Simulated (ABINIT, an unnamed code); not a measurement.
# Do two plane-wave codes agree on CO2 (Cmce)?, part 2 of 2

Wanted: a cross-check of GW on CO2 (Cmce) between programs and kinds of potentials.

ABINIT 10.8.3 and the unnamed code; PBEsol and many-body steps on it, plane waves. Known limits of the many-body steps: not at the basis limit; coarse k mesh.

So far. Step 3 (Screening, 4×4×2 mesh, 171 bands, screening to 141.5 eV): Local fields lower ε∞ by 18 %. On a Γ-centred mesh this coarse the value itself is usually too large, while a short band sum pulls it down. Step 4 (ABINIT, norm-conserving, Godby-Needs plasmon pole): The gap on the mesh goes from 6.58 eV to 10.20 eV, a correction of +3.61 eV.

## 6. ABINIT, norm-conserving, contour deformation

This step: G0W0 on PBEsol, plane waves, norm-conserving pseudopotentials.

File run.abi:

```
acell 3*1.0 Angstrom
rprim 
  2.635911230000 -2.387378120000 0.000000000000
  2.635911230000 2.387378120000 0.000000000000
  0.000000000000 0.000000000000 6.587174910000
ntypat 2
znucl 6 8
natom 6
typat 1 1 2 2 2 2
xred 
  0.000000000000 0.000000000000 0.000000000000
  0.500000000000 0.500000000000 0.500000000000
  0.806508570000 0.193491430000 0.891843390000
  0.193491430000 0.806508570000 0.108156610000
  0.693491430000 0.306508570000 0.391843390000
  0.306508570000 0.693491430000 0.608156610000
pp_dirpath "pseudos"
pseudos "C.upf, O.upf"
ecut 37
ngkpt 4 4 2
nshiftk 1
shiftk 0 0 0
kptopt 1
chksymbreak 0
istwfk *1
occopt 1
irdwfk 1
optdriver 4
nband 171
gwcalctyp 2
ecutsigx 37
symsigma 1
nkptgw 2
kptgw 
  0.5000000000 0.5000000000 0.0000000000
  0.0000000000 0.0000000000 0.0000000000
bdgw 
  15 18
  15 18
ecuteps 5.2
irdscr 1
gwmem 01
indata_prefix "in"
outdata_prefix "out"
tmpdata_prefix "tmp"
```

The run is started by

```console
$ OMP_NUM_THREADS=1 mpirun -n 8 abinit run.abi > log
```

Numbers of over 12 decimals in the logs are rounded to 6 here.

What it wrote:

```text
.Version 10.8.3 of ABINIT. v10.8.2 released Aug 2026.

 Symmetries : space group Cm c a (# 64); Bravais oC (1-face-center ortho.)
[... echo of the input left out ...]
== DATASET  1 ==================================================================
-   mpi_nproc: 8, omp_nthreads: 1 (-1 if OMP is not activated)

--- !DatasetInfo
iteration_state: {dtset: 1, }
dimensions: {natom: 6, nkpt: 14, mband: 171, nsppol: 1, nspinor: 1, nspden: 1, mpw: 6054, }
cutoff_energies: {ecut:  37.0, pawecutdg:  -1.0, }
electrons: {nelect:   3.20000000E+01, charge:   0.00000000E+00, occopt:   1.00000000E+00, tsmear:   1.00000000E-02, }

 SIGMA: Calculation of the GW corrections

 Based on a program developped by R.W. Godby, V. Olevano, G. Onida, and L. Reining.
 Incorporated in ABINIT by V. Olevano, G.-M. Rignanese, and M. Torrent.
.Using double precision arithmetic ; gwpc =  8

[... cell and pseudopotentials left out ...]
--------------------------------------------------------------------------------

 ==== K-mesh for the wavefunctions ====
 Number of points in the irreducible wedge :    14
[... list of points left out ...]
 Together with  8 symmetry operations and time-reversal symmetry
 yields    32 points in the full Brillouin Zone.

 ==== Q-mesh for screening function ====
 Number of points in the irreducible wedge :    14
[... list of points left out ...]
 Together with  8 symmetry operations and time-reversal symmetry
 yields    32 points in the full Brillouin Zone.

 vcoul_init : cutoff-mode = AUXILIARY_FUNCTION
 q-points for optical limit:   1
     1)      0.000010    0.000020    0.000030
 setmesh: FFT mesh size selected  =    40x   40x   72
          total number of points  =       115200

 Number of electrons calculated from density =   32.0000; Expected =   32.0000
[...]
number of omega for Sigma on real axis              0
 max omega for Sigma on real axis  [eV]           0.00
 zcut for avoiding poles [eV]                     0.10

 EPSILON^-1 parameters (SCR file):
 dimension of the eps^-1 matrix on file            321
 dimension of the eps^-1 matrix used               321
 number of plane-waves for wavefunctions          6011
 number of bands                                   171
 number of q-points in IBZ                          14
 number of frequencies                              24
 number of real frequencies                         16
 number of imag frequencies                          8

 matrix elements of self-energy operator (all in [eV])

 Perturbative Calculation

--- !SelfEnergy_ee
iteration_state: {dtset: 1, }
kpoint     : [   0.500,    0.500,    0.000, ]
spin       : 1
KS_gap     :    7.767
QP_gap     :   12.861
Delta_QP_KS:    5.094
data: !SigmaeeData |
     Band     E0 <VxcDFT>   SigX SigC(E0)      Z dSigC/dE  Sig(E)    E-E0       E
       15  -3.447 -19.503 -24.934   2.872   0.815  -0.226 -21.590  -2.087  -5.534
       15   0.000   0.000   0.000   0.000   0.000   0.000   0.000   0.000   0.000
       16  -3.115 -19.999 -25.296   2.840   0.816  -0.226 -22.003  -2.004  -5.119
[...]
--- !SelfEnergy_ee
iteration_state: {dtset: 1, }
kpoint     : [   0.000,    0.000,    0.000, ]
spin       : 1
KS_gap     :    7.143
QP_gap     :   10.914
Delta_QP_KS:    3.772
data: !SigmaeeData |
     Band     E0 <VxcDFT>   SigX SigC(E0)      Z dSigC/dE  Sig(E)    E-E0       E
[...]
18   3.992 -15.084  -9.362  -2.266   0.849  -0.178 -12.150   2.933   6.926
       18   0.000   0.000   0.000  -0.000   0.000   0.000  -0.000  -0.000  -0.000

== END DATASET(S) ==============================================================
================================================================================

 -outvars: echo values of variables after computation  --------
           etotal      0.0000000000E+00
            nband         171
             nkpt          14
          spgroup          64
 [... the other variables as echoed above ...]

 Calculation completed.
```

This step gave:

```yaml
g0w0_gap_on_the_points_computed: 10.22 eV
starting_gap_on_the_mesh: 6.582 eV
k_of_the_valence_top: 0.5, 0.5, 0
k_of_the_conduction_bottom: 0, 0, 0
z_at_the_valence_top: 0.816
z_at_the_conduction_bottom: 0.88
least_direct_g0w0_gap_on_the_computed_points: 10.91 eV
```

Against G0W0 in ABINIT (4×4×2 mesh, 171 bands, screening to 141.5 eV, Godby-Needs plasmon pole), the gap moves by +0.021 eV.

## 7. The unnamed code, norm-conserving, Godby-Needs plasmon pole

This step: unnamed code; G0W0 on PBEsol, plane waves, norm-conserving pseudopotentials.

Now the one-shot GW correction: screening in the RPA, then the self-energy of the levels asked for.

File input.yaml:

```yaml
crystal:
  lattice:
    - [2.63591123, -2.38737812, 0.0]
    - [2.63591123, 2.38737812, 0.0]
    - [0.0, 0.0, 6.58717491]
  atoms:
    - { symbol: C, position: [0.0, 0.0, 0.0] }
    - { symbol: C, position: [0.5, 0.5, 0.5] }
    - { symbol: O, position: [0.80650857, 0.19349143, 0.89184339] }
    - { symbol: O, position: [0.19349143, 0.80650857, 0.10815661] }
    - { symbol: O, position: [0.69349143, 0.30650857, 0.39184339] }
    - { symbol: O, position: [0.30650857, 0.69349143, 0.60815661] }
kpoints:
  mp_grid: { grid: [4, 4, 2] }
hamiltonian:
  xc: pbesol
  pseudopotentials: { kind: nc, accuracy: standard }
scf:
  occupations: { method: fixed }
gw:
  n_empty_bands: 155
  ecut_chi: 141.5
  qp_bands: [v2, c2]
  qp_kpoints: [[0.5, 0.5, 0.0], [0.0, 0.0, 0.0]]
  screening: { model: godby_needs }
  pair_densities: pseudo
  plasmon_pole_fit_frequency: 23.0697
basis:
  ecutwfc: 1006.82
```

The run is started by

```console
$ dft run input.yaml --threads 8 --pin off --max-ram 14745MiB --backend cpu --events-out ev --progress --plain --runs-dir out
```

What it wrote:

```text
Warning: basis.ecutwfc = 1006.82 eV is below the records' recommended 1142.878222 eV, and the density's cutoff is lower with it unless basis.ecutrho_ratio is high enough to keep the records' density cutoff: compare with a run at a higher cutoff
Engine: dft, aarch64-unknown-linux-gnu
Pseudopotentials: kind: nc
Pseudopotential: C, nc, valence charge 4, recommended cutoff 1115.666836 eV (normal), C.nc.paw (PseudoDojo's, or run here from an input of PseudoDojo's; its table is named by hamiltonian.pseudopotentials.accuracy)
Pseudopotential: O, nc, valence charge 6, recommended cutoff 1142.878222 eV (normal), O.nc.paw (PseudoDojo's, or run here from an input of PseudoDojo's; its table is named by hamiltonian.pseudopotentials.accuracy)
Functional definition: PBEsol
  exchange = pbesol_x
  correlation = pbesol_c
Crystal: 6 atoms, lattice volume = 82.905 Å³
Basis set: ecut = 1006.82 eV, 6011 PW (Γ)
Bands: 22, of which v1, the nominal top of the filled ones, is band 16 counted from 1 (15 counted from 0)
Symmetry: 8 space group operations
Space group: Cmce (ITA 64), of the structure as read, at distance tolerance 4.4e-5 Å
k-points: 14 of 32
Non-local potential: C, projectors of the file, l = 0: 2, l = 1: 2
Non-local potential: O, projectors of the file, l = 0: 2, l = 1: 2, l = 2: 1
Initial density: superposition of atomic densities (chi_scale 0.1, normalization cell, long waves kept (reshape's long-wave potential 0.02 eV rms))
Initial wavefunctions: pseudopotential atomic-orbital guess
Functional: x = pbesol(κ = 0.804, μ = 0.123457), c = pbesol(β = 0.046)
SCF iter   1: F=—  HF=-2122.125690 eV  |F-HF|=—  |Δ(HF+E_count)|=         —  Δρ=1.04e-1  dr2=5.84e0  ethr=3.10e-3  ⟨swp⟩=4.0  Hψ=1589  notcnv=0  defer=46
preconditioner: auto → none  [insulator: Δε(μ)=7.604 eV  Ē_g=16.577 eV  n_scr=16 (ndim 8)  ℏωp=23.1 eV  f_vac=0.030  ε∞_Penn≈2.9]
SCF iter   2: F=—  HF=-2120.275682 eV  |F-HF|=—  |Δ(HF+E_count)|=    1.85e0  Δρ=4.92e-2  dr2=8.96e-1  ethr=3.10e-3  ⟨swp⟩=3.0  Hψ=734  notcnv=0  defer=52
SCF iter   3: F=—  HF=-2120.066321 eV  |F-HF|=—  |Δ(HF+E_count)|=   2.09e-1  Δρ=2.01e-2  dr2=2.06e-1  ethr=2.80e-3  ⟨swp⟩=3.0  Hψ=582  notcnv=0  defer=53
SCF iter   4: F=—  HF=-2120.015700 eV  |F-HF|=—  |Δ(HF+E_count)|=   5.06e-2  Δρ=6.96e-3  dr2=1.42e-2  ethr=6.43e-4  ⟨swp⟩=2.0  Hψ=446  notcnv=0  defer=55
SCF iter   5: F=—  HF=-2120.013398 eV  |F-HF|=—  |Δ(HF+E_count)|=   2.30e-3  Δρ=8.37e-4  dr2=1.95e-4  ethr=4.44e-5  ⟨swp⟩=3.0  Hψ=536  notcnv=0  defer=56
SCF iter   6: F=—  HF=-2120.013420 eV  |F-HF|=—  |Δ(HF+E_count)|=   2.22e-5  Δρ=2.48e-4  dr2=2.84e-5  ethr=6.09e-7  ⟨swp⟩=2.6  Hψ=577  notcnv=0  defer=55
SCF iter   7: F=—  HF=-2120.013411 eV  |F-HF|=—  |Δ(HF+E_count)|=   9.33e-6  Δρ=5.67e-5  dr2=1.62e-6  ethr=8.86e-8  ⟨swp⟩=2.9  Hψ=493  notcnv=0  defer=24
SCF iter   8: F=-2120.013411 eV  HF=-2120.013411 eV  |F-HF|=4.56e-9  |Δ(HF+E_count)|=   5.64e-7  Δρ=4.69e-6  dr2=7.86e-9  ethr=3.13e-10  ⟨swp⟩=9.1  Hψ=1585  notcnv=0
SCF 1 converged in 8 iterations: F = -2120.013411 eV  dr2 = 7.86e-9
NSCF: frozen V_eff on 14 k-points
G₀W₀ screening: q 1/14
[... further progress lines ...]
NSCF: frozen V_eff on 1 k-points
NSCF: frozen V_eff on 1 k-points
SCF converged after 8 iterations
Free energy (F): -2120.013411 eV
Harris-Foulkes:  -2120.013411 eV  (|F-HF|=4.56e-9)
Internal energy: -2120.013411 eV  (E = F + TS)
E sigma→0 (E₀):  -2120.013411 eV
Fermi energy:    -1.480700 eV
--- Per-component energies (eV) ---
  E_band       = -283.665468
  E_kinetic    = 1413.426836
  E_local      = -2302.476871  (includes V_loc(G=0)·N_el)
  E_nonlocal   = -293.199132
  E_hartree    = 760.781224
  E_xc         = -557.361501
  E_vxc        = -622.975101  (∫ρ·V_xc dr)
  E_ewald      = -1141.183966
  E_smearing   = -0.000000  (= −TS)
  E_closure    = 0.000000  (closes the sum)
  Σ components = -2120.013411   (vs F -2120.013411, Δ=0.00e0)
--- Band table (eV; the first three rows and the last of 14) ---
  k-point 0: bands = [... 12 lower, -2.4526, -2.4062, -2.0942, -2.0416, 5.1012, 5.6272, 6.1717, 6.3088, ... 2 higher]
  k-point 1: bands = [... 12 lower, -2.2754, -2.2754, -2.2100, -2.2100, 5.9546, 5.9546, 6.1771, 6.1771, ... 2 higher]
  k-point 2: bands = [... 12 lower, -2.3548, -2.0690, -2.0240, -1.8757, 5.9013, 6.0334, 6.3452, 6.5240, ... 2 higher]
  k-point 13: bands = [... 12 lower, -2.1544, -2.1544, -1.7836, -1.7836, 6.8667, 6.8667, 7.3936, 7.3936, ... 2 higher]
--- G₀W₀: ω_p = 23.0697 eV, 32 q-points, 155 empty bands' worth ---
  eigenvalues of the whole cell's RPA ε∞ on this k-mesh (on a slab, of 1 + 4πα/V) = 1.6994, 1.9883, 2.1539; static W/v taken at q = 0 is 0.516481
  GN-PPA: 1210834/3208565 pairs with Re ω̃² < 0 across q-mesh
  bands read: the sum over 171 bands ends inside a degenerate multiplet in 8 slots, whose members it reads at an even weight; the widest, k=1: bands 171 to 172 (counted from 1) at 1/2 each
    ik  band        ε_KS         Σx   Σc(E_QP)       V_xc       Z   E_QP_lin       E_QP  E_QP is
     0    15     -2.0942   -24.8676     3.4677   -19.2350  0.8235    -4.2787    -4.2591  root
     0    16     -2.0416   -24.8605     3.4810   -19.2017  0.8233    -4.2375    -4.2194  root
     0    17      5.1012    -5.7141    -3.1509   -10.4236  0.8814     6.6684     6.6597  root
     0    18      5.6272    -9.3636    -2.8438   -15.0835  0.8524     8.5264     8.5033  root
    12    15     -1.8122   -25.0759     3.4545   -19.5031  0.8231    -3.9491    -3.9305  root
    12    16     -1.4807   -25.4382     3.4165   -19.9995  0.8223    -3.5188    -3.5029  root
    12    17      6.2862    -9.9079    -3.0141   -15.9442  0.8476     9.3410     9.3083  root
    12    18      7.3524    -9.9505    -3.6014   -16.9025  0.8419    10.7680    10.7030  root
```

The job ended after 31 s (8 threads; peak memory 1.3 GiB; 3.9 min of CPU time).

This step gave:

```yaml
g0w0_gap_on_the_points_computed: 10.16 eV
starting_gap_on_the_mesh: 6.582 eV
z_at_the_valence_top: 0.8223
z_at_the_conduction_bottom: 0.8814
k_of_the_valence_top: -0.5, -0.5, 0
k_of_the_conduction_bottom: 0, 0, 0
gap_by_the_linearised_equation: 10.19 eV
```

Against G0W0 in ABINIT (4×4×2 mesh, 171 bands, screening to 141.5 eV, Godby-Needs plasmon pole), the gap moves by −0.032 eV.

## 8. The unnamed code, PAW, contour deformation

This step: G0W0 on PBEsol, plane waves, PAW.

Changes to input.yaml since step 7:

```diff
@@ -16,3 +16,2 @@
   xc: pbesol
-  pseudopotentials: { kind: nc, accuracy: standard }
 scf:
@@ -24,6 +23,2 @@
   qp_kpoints: [[0.5, 0.5, 0.0], [0.0, 0.0, 0.0]]
-  screening: { model: godby_needs }
-  pair_densities: pseudo
-  plasmon_pole_fit_frequency: 23.0697
-basis:
-  ecutwfc: 1006.82
+  screening: { model: contour_deformation }
```

What it wrote:

```text
[...]
Crystal: 6 atoms, lattice volume = 82.905 Å³
Basis set: ecut = 420 eV, 1601 PW (Γ)
Bands: 22, of which v1, the nominal top of the filled ones, is band 16 counted from 1 (15 counted from 0)
Symmetry: 8 space group operations
[...]
k-points: 14 of 32
[...]
SCF iter   1: F=—  HF=-2734.445314 eV  |F-HF|=—  |Δ(HF+E_count)|=         —  Δρ=9.24e-3  dr2=4.89e-2  ethr=1.77e-3  ⟨swp⟩=4.1  Hψ=1256  notcnv=0  defer=32
[...]
SCF iter   6: F=-2734.436104 eV  HF=-2734.436104 eV  |F-HF|=4.29e-9  |Δ(HF+E_count)|=   8.18e-7  Δρ=5.33e-6  dr2=8.41e-9  ethr=3.13e-10  ⟨swp⟩=8.9  Hψ=1234  notcnv=0
SCF 1 converged in 6 iterations: F = -2734.436104 eV  dr2 = 8.41e-9
[...]
NSCF: frozen V_eff on 14 k-points
G₀W₀ screening: q 1/14
[... further progress lines ...]
[...]
SCF converged after 6 iterations
Free energy (F): -2734.436104 eV
[...]
Internal energy: -2734.436104 eV  (E = F + TS)
E sigma→0 (E₀):  -2734.436104 eV
Fermi energy:    -1.482916 eV
[...]
--- Band table (eV; the first three rows and the last of 14) ---
  k-point 0: bands = [... 12 lower, -2.4593, -2.4138, -2.0987, -2.0472, 5.0650, 5.6208, 6.1666, 6.3022, ... 2 higher]
  k-point 1: bands = [... 12 lower, -2.2810, -2.2810, -2.2162, -2.2162, 5.9481, 5.9481, 6.1490, 6.1490, ... 2 higher]
  k-point 2: bands = [... 12 lower, -2.3610, -2.0736, -2.0291, -1.8803, 5.8943, 6.0056, 6.3383, 6.5141, ... 2 higher]
  k-point 13: bands = [... 12 lower, -2.1603, -2.1603, -1.7870, -1.7870, 6.8610, 6.8610, 7.3884, 7.3884, ... 2 higher]
--- G₀W₀: contour deformation, 5 samples at zero and on the imaginary axis and 1 off it, 32 q-points, 155 empty bands' worth ---
[...]
0    15     -2.0987   -25.6604     3.4160   -20.1092  0.8155    -4.2689    -4.2339  root
     0    16     -2.0472   -25.6570     3.4379   -20.0800  0.8153    -4.2216    -4.1862  root
     0    17      5.0650    -6.4347    -3.1577   -11.2579  0.8797     6.7441     6.7305  root
     0    18      5.6208   -10.1171    -2.9488   -15.9347  0.8481     8.5333     8.4895  root
    12    15     -1.8161   -25.8980     3.4045   -20.4076  0.8154    -3.9344    -3.9019  root
    12    16     -1.4829   -26.3037     3.3526   -20.9513  0.8153    -3.5112    -3.4827  root
    12    17      6.2801   -10.7619    -3.1239   -16.9035  0.8423     9.3522     9.2978  root
    12    18      7.3465   -10.9245    -3.7489   -18.0049  0.8322    10.7631    10.6781  root
```

Wall time 22 s (8 threads); peak memory 0.68 GiB.

This step gave:

```
G0W0 gap on the points computed : 10.21 eV
starting gap on the mesh        : 6.548 eV
Z at the valence top            : 0.8153
Z at the conduction bottom      : 0.8797
k of the valence top            : -0.5, -0.5, 0
k of the conduction bottom      : 0, 0, 0
gap by the linearised equation  : 10.26 eV
```

Against G0W0 in ABINIT (4×4×2 mesh, 171 bands, screening to 141.5 eV, contour deformation), the gap moves by −0.003 eV.

## 9. The unnamed code, norm-conserving, contour deformation

This step: G0W0 on PBEsol, plane waves, norm-conserving pseudopotentials.

Changes to input.yaml since step 8:

```diff
@@ -16,2 +16,3 @@
   xc: pbesol
+  pseudopotentials: { kind: nc, accuracy: standard }
 scf:
@@ -24 +25,4 @@
   screening: { model: contour_deformation }
+  pair_densities: pseudo
+basis:
+  ecutwfc: 1006.82
```

What it wrote:

```text
[...]
Crystal: 6 atoms, lattice volume = 82.905 Å³
Basis set: ecut = 1006.82 eV, 6011 PW (Γ)
Bands: 22, of which v1, the nominal top of the filled ones, is band 16 counted from 1 (15 counted from 0)
Symmetry: 8 space group operations
[...]
k-points: 14 of 32
[...]
0    17      5.1012    -5.7141    -3.1608   -10.4236  0.8788     6.6615     6.6498  root
     0    18      5.6272    -9.3636    -2.9117   -15.0835  0.8485     8.4768     8.4353  root
    12    15     -1.8122   -25.0759     3.4272   -19.5031  0.8162    -3.9923    -3.9577  root
    12    16     -1.4807   -25.4382     3.3770   -19.9995  0.8161    -3.5728    -3.5424  root
    12    17      6.2862    -9.9079    -3.0844   -15.9442  0.8426     9.2895     9.2381  root
    12    18      7.3524    -9.9505    -3.6977   -16.9025  0.8326    10.6867    10.6067  root
[key lines of the parts left out:]
SCF converged after 8 iterations
Free energy (F): -2120.013411 eV
Fermi energy:    -1.480700 eV
```

Wall time 34 s (8 threads); peak memory 1.3 GiB.

This step gave:

| Item | Value |
| --- | --- |
| G0W0 gap on the points computed | 10.19 eV |
| starting gap on the mesh | 6.582 eV |
| k of the valence top | -0.5, -0.5, 0 |
| k of the conduction bottom | 0, 0, 0 |
| gap by the linearised equation | 10.23 eV |

Against G0W0 in ABINIT (4×4×2 mesh, 171 bands, screening to 141.5 eV, contour deformation), the gap moves by −0.024 eV.

## 10. Side by side

Times are wall times on the hardware named with each run, good to a factor of about two.

```
                                              run   mesh  bands  screening cutoff (eV)  DFT gap (eV)  gap on the mesh (eV)  direct (eV)  ε∞ used     time
ABINIT, norm-conserving, Godby-Needs plasmon pole  4×4×2    171                  141.5         6.582                10.195       10.911     1.84        -
     ABINIT, norm-conserving, contour deformation  4×4×2    171                  141.5         6.582                10.216       10.915     1.84        -
unnamed code, norm-conserving, Godby-Needs plasmon pole  4×4×2    171                  141.5         6.582                10.163            -     1.95     31 s
                unnamed, PAW, contour deformation  4×4×2    171                  141.5         6.548                10.213            -     1.95     22 s
    unnamed, norm-conserving, contour deformation  4×4×2    171                  141.5         6.582                10.192            -     1.95     34 s
```

## 11. Outcome

| Quantity | Value |
| --- | --- |
| ABINIT, norm-conserving, Godby-Needs plasmon pole | 10.195 eV |
| ABINIT, norm-conserving, contour deformation | 10.216 eV |
| unnamed code, norm-conserving, Godby-Needs plasmon pole | 10.163 eV |
| unnamed code, PAW, contour deformation | 10.213 eV |
| unnamed code, norm-conserving, contour deformation | 10.192 eV |
| known limits | not at the basis limit; coarse k mesh |

In words: unnamed code, norm-conserving, Godby-Needs plasmon pole lies −0.032 eV from ABINIT, norm-conserving, Godby-Needs plasmon pole; the starts differ by +0.0002 eV and the shifts by −0.033 eV. The unnamed code solves the quasiparticle equation for its root while ABINIT linearises it; linearised, the unnamed code gives 10.187 eV, −0.008 eV from ABINIT. The unnamed code, PAW, contour deformation lies −0.003 eV from ABINIT, norm-conserving, contour deformation; the starts differ by −0.034 eV and the shifts by +0.031 eV. The unnamed code solves the quasiparticle equation for its root while ABINIT linearises it; linearised, the unnamed code gives 10.255 eV, +0.039 eV from ABINIT. The unnamed code, norm-conserving, contour deformation lies −0.024 eV from ABINIT, norm-conserving, contour deformation; the starts differ by +0.0002 eV and the shifts by −0.024 eV. The unnamed code solves the quasiparticle equation for its root while ABINIT linearises it; linearised, the unnamed code gives 10.234 eV, +0.018 eV from ABINIT. Rows with PAW differ in potentials and in the treatment of core-valence exchange; only pairs with norm-conserving files and the same frequency model test the programs themselves. The unnamed code builds its density on the GW mesh itself and its time holds the whole chain; ABINIT read a density from a denser mesh. Bands and cutoff are finite, so the gap is not at the basis limit. The miss can reach some tenths of an eV and take either sign; the mesh is an error of its own. In the G0W0 runs levels were corrected at 2 k points alone, so a gap called «on the mesh» is the least over those, and an edge elsewhere would be missed. The 4×4×2 mesh is coarse for this cell (its supercell is 13 Å along the shortest edge). The RPA ε∞ on it, from the PBEsol start, is 1.70, 1.99 and 2.15; such meshes misread the long-range screening, most where the gap is narrow.

[Paths, hosts, dates, memory and timing lines, banners, echoed tables and standing remarks are left out of the program output.]

[Logs are printed without paths, hosts, clocks, repeated set-up lines and the standing remarks that a program may print on its own settings, such as how far it seeks lower states.]

[Runs of the session that timed out or met a known fault of the program may be left out.]

[Hosts, paths, dates, database ids (printed as entryN), source tags and the programs' standing remarks are cut or masked in the printed files.]

[G0W0 gaps are taken among the corrected bands and points alone; a level outside them can change the order at an edge.]

[Where the unnamed code stands beside ABINIT at settings called matched, ABINIT's density can come from a denser mesh and the files from another edition; pairs whose starting gaps differed by over 0.03 eV were left out, so agreement reads better than it is.]
